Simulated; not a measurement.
# Charge state +1 of Na_Sr in SrO (Fm-3m), part 2 of 2

One charge state (+1) of a substitutional impurity in SrO (Fm-3m), run in a cell of 54 host atoms with 1 Sr taken out and 1 Na put in.

Plane-wave PAW DFT, r2SCAN; relaxation and single points of a defect supercell at fixed charge in a uniform background.

So far: Set-up; Relaxing the atoms, r2SCAN.

## (3) Single point on the relaxed structure

Level of this step: plane-wave PAW DFT, r2SCAN; single point of a charged defect supercell on the structure relaxed with r2SCAN; PAW set soft_1.

The relaxed structure is kept and the sampling changed to a 2×2×2 shifted mesh. This run also reports how far each state near the gap is spread.

The sampling is now a 2×2×2 shifted mesh.

qp1.point/input.yaml

```yaml
crystal:
  checkpoint: "../qp1.relax_smeared.run"
  host: checkpoint
total_charge: 1
basis:
  ecutwfc: 500
  xc_grid: 2
hamiltonian:
  xc: r2scan
  pseudopotentials: { kind: paw, paw: { folder: soft_1 } }
kpoints:
  mp_grid: { grid: [2, 2, 2], shift: [0.5, 0.5, 0.5] }
scf:
  occupations: { method: fermi_dirac, width: 0.01 }
  max_iter: 60
output:
  forces: true
  eigenvalues: true
  charged_corrections:
    epsilon: 3.86
    static_epsilon: 21.43
    defect_position: [0.5, 0.5, 0.5]
  eigenstates: { localisation: true }
  populations: true
  band_densities: [{ bands: [v1, v1] }, { bands: [c1, c1] }]
  write_density: true
  write_potential: true
  volumetric_format: npy
checkpoint:
  read: "../qp1.relax_smeared.run"
  write: "../qp1.point.run"
  compress: false
  write_wavefunctions: false
  write_every: 100000
```

Started as:

```
$ dft run input.yaml --threads 4 --pin off --max-ram 15073MiB --backend cpu --events-out ev --progress --plain --runs-dir out
```

Numbers of over 12 decimals in the logs are rounded to 6 here.

Log:

```text
[...]
crystal.checkpoint: the structure is that of <dir>, a `relax` run, at its step 5: its result, under r2scan at a charge of 1 e; 54 atoms read, 0 with a starting moment; crystal.structure_sha256 for this input is
[...]
Crystal: 54 atoms, lattice volume = 927.516 Å³
Basis set: ecut = 500 eV, 23505 PW (Γ), exchange–correlation on 160×160×160 points (8 copies of the dense FFT grid, shifted against one another)
Bands: 269, of which v1, the nominal top of the filled ones, is band 215 counted from 1 (214 counted from 0)
Symmetry: 1 space group operations
[...]
k-points: 4 of 8 (time reversal used)
[...]
Stability of the state it starts from, as read at its close in the unpolarized treatment: not read negative (Ritz values of 1 − χ₀K, real part plus size of imaginary part, from 1.1 to 1.4, by its mixing steps under no symmetry)
[...]
SCF iter  13: F=-109367.086999 eV  HF=-109367.086999 eV  |F-HF|=2.47e-8  |Δ(HF+E_count)|=   1.35e-8  Δρ=2.25e-6  dr2=4.28e-8  dr2_τ=5.20e-9  ethr=2.33e-11  ⟨swp⟩=19.0  Hψ=9973  notcnv=0
SCF 1 converged in 13 iterations: F = -109367.086999 eV  dr2 = 4.28e-8
[...]
SCF converged after 13 iterations
Free energy (F): -109367.086999 eV
[...]
Internal energy: -109367.065667 eV  (E = F + TS)
E sigma→0 (E₀):  -109367.076333 eV
Entropy (-TS):   -0.021332 eV (-0.395 meV/atom)
Fermi energy:    7.059572 eV
[...]
--- Forces (eV/Å), atoms counted from 1 ---
  atom   1  Sr     0.00179508    -0.00066335     0.00081738
  atom   2  O      0.00140480    -0.00118408    -0.00010724
  [... 24 atoms left out ...]
  atom  27  Na    -0.00137829     0.00296032    -0.00011642
  [... 1 atom left out ...]
  atom  29  Sr     0.00039471    -0.00272506    -0.00540824
  atom  30  O      0.00226971     0.00340506    -0.01241761
  [... 2 atoms left out ...]
  atom  33  Sr    -0.00032548    -0.00489688     0.00087321
  atom  34  O      0.00120365    -0.01463266     0.00177160
  [... 1 atom left out ...]
  atom  36  O      0.01508344    -0.00011344    -0.00570865
  [... 8 atoms left out ...]
  atom  45  Sr    -0.00329025    -0.00234751     0.00177385
  atom  46  O     -0.01224649     0.00110593     0.00487608
  [... 1 atom left out ...]
  atom  48  O     -0.00228315     0.01245923    -0.00388985
  [... 3 atoms left out ...]
  atom  52  O     -0.00279355    -0.00521541     0.01338181
  [... 2 atoms left out ...]
  max |Σ_I F_I| component: 1.08e-2 eV/Å
--- Charged-cell corrections in eV (Makov–Payne, q = +1.000 e, ε = 3.860 of the electrons, 21.430 with the ions) ---
[...]
E_corr1          = +0.552417  (monopole, q²α_M/2εL)
  F Makov-Payne    = n/a  (the rows are of the electrons' constant alone; dft place-levels tells what screens the charge)
[...]
--- Band table (eV) ---
[...]
[... further k-points left out ...]
--- Löwdin populations: 54 sites ---
  site symbol       q [e]
     0     Sr      8.3263
     1      O      7.3163
  [... 24 atoms left out ...]
    26     Na      8.3509
  [... 1 atom left out ...]
    28     Sr      8.3200
    29      O      7.3062
  [... 2 atoms left out ...]
    32     Sr      8.3200
    33      O      7.3065
  [... 1 atom left out ...]
    35      O      7.3064
  [... 8 atoms left out ...]
    44     Sr      8.3200
    45      O      7.3065
  [... 1 atom left out ...]
    47      O      7.3063
  [... 3 atoms left out ...]
    51      O      7.3062
  [... 2 atoms left out ...]
  spilling = 0.017076 (of n_electrons = 430.000000)
--- Band densities, each state counted as filled ---
  window                                       electrons  max residual (eV)  cut levels
  bands: [v1, v1]                               2.000000             1.1e-7           1
  bands: [c1, c1]                               2.000000             1.1e-7           1
```

Wall time 2.2 min (4 threads of Arm Neoverse V2, shared host); peak memory 5.7 GiB.

Reading the cycles: dr2 is the Hartree energy of the density residual (eV), the measure of convergence; HF is the Harris–Foulkes estimate of the energy, which meets the free energy F at convergence.

Under r2SCAN at a 2×2×2 shifted mesh the largest force component on this structure is 0.02 eV/Å.

From eigenstates.tsv, first k-point; energies on the run's zero. The participation number counts the atoms that a state is spread over, of 54; bands count from 0.

```
spin  band  energy (eV)  occupation  participation  largest share on  share
both   208        6.991        2.00           25.0               O24   0.06
both   209        6.991        2.00           25.0               O32   0.06
both   210        7.003        1.99           30.2               O12   0.04
both   211        7.012        1.98           24.1                O2   0.08
both   212        7.013        1.98           24.1               O30   0.08
both   213        7.015        1.98           23.7               O30   0.05
both   214        7.105        0.02           28.6               O48   0.05
both   215        7.105        0.02           28.6               O30   0.05
both   216       11.671        0.00           47.3               Sr1   0.03
both   217       11.680        0.00           47.4              Sr39   0.03
both   218       11.680        0.00           47.4               Sr3   0.03
```

Löwdin populations of the atoms near the centre, and their excess over far atoms of the same element, which can also hold differences between inequivalent host sites (the log counts sites from 0):

```
atom  distance from the centre (Å)  electrons  excess
Na27                          0.01      8.351       -
 O48                          2.65      7.306  -0.024
 O36                          2.65      7.306  -0.024
 O52                          2.65      7.306  -0.024
 O30                          2.66      7.306  -0.024
 O46                          2.66      7.306  -0.024
 O34                          2.66      7.306  -0.024
Sr45                          3.61      8.320  -0.005
```

Electrostatic potential energy in the ac plane at fractional y = 0.500, through the centre, with atoms of Sr and Na within 0.45 Å of it. With pseudopotentials it is smooth inside the atoms' cores, unlike the true potential.

Ten even steps from '_' (-145 eV) to '@' (11 eV), each cell a mean:
```
@@@@@@@@@@@@@@@@@@@@@@@@@@@@@@@@@@@@@@@@@@@@@@@@@@@@@@@@@@@@@@
@@@@@@%%%%@@@@@@@@@@@@@@@@%%%%@@@@@@@@@@@@@@@@@@%%%%@@@@@@@@@@
@@@@%%**==++##@@@@@@@@@@@@##====##@@@@@@@@@@@@%%==--++%%@@@@@@
@@@@@@**____::##@@@@@@@@@@##..__..**@@@@@@@@@@%%--____==%%@@@@
@@@@@@%%==____++%%@@@@@@@@%%++..__--%%@@@@@@@@@@##--__::##@@@@
@@@@@@@@%%**++##%%@@@@@@@@@@@@##++**%%@@@@@@@@@@@@%%****%%@@@@
@@@@@@@@@@@@@@@@@@@@@@@@@@@@@@@@@@@@@@@@@@@@@@@@@@@@@@@@@@@@@@
@@@@@@@@@@@@@@@@@@@@@@@@@@@@@@@@@@@@@@@@@@@@@@@@@@@@@@@@@@@@@@
@@@@@@@@@@@@@@@@@@@@@@@@@@@@@@@@@@@@@@@@@@@@@@@@@@@@@@@@@@@@@@
@@@@@@%%%%@@@@@@@@@@@@@@@@@@@@@@@@@@@@@@@@@@@@@@%%%%@@@@@@@@@@
@@@@%%**--==##@@@@@@@@@@@@%%####%%@@@@@@@@@@@@##==--**%%@@@@@@
@@@@@@**____::##@@@@@@@@@@@@++--++%%@@@@@@@@@@##--____++%%@@@@
@@@@@@%%==....++%%@@@@@@@@@@%%++++##@@@@@@@@@@@@**::__::##@@@@
@@@@@@@@%%##**##%%@@@@@@@@@@@@@@%%%%@@@@@@@@@@@@@@%%****%%@@@@
@@@@@@@@@@@@@@@@@@@@@@@@@@@@@@@@@@@@@@@@@@@@@@@@@@@@@@@@@@@@@@
@@@@@@@@@@@@@@@@@@@@@@@@@@@@@@@@@@@@@@@@@@@@@@@@@@@@@@@@@@@@@@
@@@@@@@@@@@@@@@@@@@@@@@@@@@@@@@@@@@@@@@@@@@@@@@@@@@@@@@@@@@@@@
@@@@@@%%%%@@@@@@@@@@@@@@@@%%%%%%@@@@@@@@@@@@@@%%%%%%@@@@@@@@@@
@@@@%%**--==##@@@@@@@@@@@@**----**%%@@@@@@@@@@##==--++%%@@@@@@
@@@@%%++____::##@@@@@@@@@@##..__..++@@@@@@@@@@%%--____==%%@@@@
@@@@@@%%==__..++%%@@@@@@@@@@**::__==%%@@@@@@@@@@##::__--##@@@@
@@@@@@@@%%##**##@@@@@@@@@@@@@@%%**##%%@@@@@@@@@@@@%%####%%@@@@
@@@@@@@@@@@@@@@@@@@@@@@@@@@@@@@@@@@@@@@@@@@@@@@@@@@@@@@@@@@@@@
@@@@@@@@@@@@@@@@@@@@@@@@@@@@@@@@@@@@@@@@@@@@@@@@@@@@@@@@@@@@@@
```
Columns run along a (10.9 Å; values clipped at the 3rd and 97th percentile), rows up along c (10.9 Å). Atoms in or near the plane, at fractional coordinates: Sr at (0.17, 0.17), Sr at (0.17, 0.50), Sr at (0.17, 0.83), Sr at (0.50, 0.17), Na at (0.50, 0.50), Sr at (0.50, 0.83), Sr at (0.83, 0.17), Sr at (0.83, 0.50), Sr at (0.83, 0.83).

Valence density in the ac plane at fractional y = 0.500, through the centre, with atoms of Sr and Na within 0.45 Å of it. It is the smooth field of the valence electrons, not physical close to the nuclei.

Values in e/Å³, 13 rows by 16 columns, each cell a mean:
```
 0  0  0  0  0  0  0  0  0  0  0  0  0  0  0  0
 0  1  2  1  0  0  1  2  2  0  0  0  2  2  1  0
 0  0  2  2  1  0  0  2  2  1  0  0  1  2  2  0
 0  0  0  1  0  0  0  0  1  0  0  0  0  0  1  0
 0  0  0  0  0  0  0  0  0  0  0  0  0  0  0  0
 0  1  2  1  0  0  0  2  1  0  0  0  2  1  0  0
 0  1  2  2  1  0  0  6 11  0  0  0  2  2  2  0
 0  0  1  1  1  0  0  0  1  0  0  0  0  1  1  0
 0  0  0  0  0  0  0  0  0  0  0  0  0  0  0  0
 0  1  1  0  0  0  0  1  1  0  0  0  1  1  0  0
 0  1  2  2  0  0  1  2  2  1  0  0  2  2  1  0
 0  0  1  2  1  0  0  1  2  1  0  0  1  2  1  0
 0  0  0  0  0  0  0  0  0  0  0  0  0  0  0  0
```
Columns run along a (10.9 Å), rows up along c (10.9 Å). Atoms in or near the plane, at fractional coordinates: Sr at (0.17, 0.17), Sr at (0.17, 0.50), Sr at (0.17, 0.83), Sr at (0.50, 0.17), Na at (0.50, 0.50), Sr at (0.50, 0.83), Sr at (0.83, 0.17), Sr at (0.83, 0.50), Sr at (0.83, 0.83).

From the caveats of place-levels on the r2SCAN run of this state at a 2×2×2 shifted mesh, each cut to its opening words:

- charge +1: it parts from the run at its places by a charge that spreads by about 4.3 Å along one vector (1.5 Å or more is wide), by its potential at epsilon 3.86, taken [...]
- charge +1: its alignment with the host at atomic sites is doubtful: the cell is too small to show whether the defect's potential has decayed: take a larger one

## (4) Results

```json
{
 "charge": "+1",
 "total moment": "none, the run has no spin polarisation",
 "energy over the lowest state of this charge, uncorrected": "0.05 eV",
 "energy gained in the first finished relaxation of this state as set up": "0.65 eV, from the randomly displaced start",
 "largest displacement from the ideal sites": "0.08 Å",
 "neighbours of Na27": "O 2.65, O 2.65, O 2.65, O 2.66, O 2.66, O 2.66 Å",
 "move of Na27 off its site": "0.00 Å",
 "states at the filling edge": "filled in part"
}
```

What this shows: At charge +1 the cell relaxes by 0.65 eV from its start (a figure that depends in part on that start) in its first finished relaxation; after the last one (r2SCAN) atoms stand up to 0.08 Å from the ideal sites. place-levels (r2SCAN) holds charge +1 at 2 μB (lowest) and 0 μB (0.05 eV over the lowest), and puts (+1/0) at 0.00 eV (with band filling) above the valence top, with a gap of 3.80 eV. Another run of this charge, with another spin or start, lies 0.05 eV lower under r2SCAN at a 2×2×2 shifted mesh, a margin that sampling or further relaxation can turn. The energy fell by 0.653 eV from the randomly displaced start; against the sites as typed, O48 ends farthest off, by 0.08 Å, once the mean shift is taken out. Under r2SCAN at a 2×2×2 shifted mesh, some levels at the filling edge are filled in part, under a smearing of 0.01 eV. Fixed occupations did not converge here, and a width of 0.01 eV did. Keep in mind: r2SCAN makes the gap too small and tends to spread out bound carriers.

[Logs are printed without paths, hosts, clocks, repeated set-up lines and the standing remarks that a program may print on its own settings, such as how far it seeks lower states.]

[Hosts, paths, dates, database ids (printed as entryN), source tags and the programs' standing remarks are cut or masked in the printed files.]

[A defect's name tells the site on which it was built; relaxed atoms can leave that site.]

[For some hosts the program warned that the k-mesh of the response run may be too coarse for force constants and the static dielectric constant; such warnings are not shown here.]
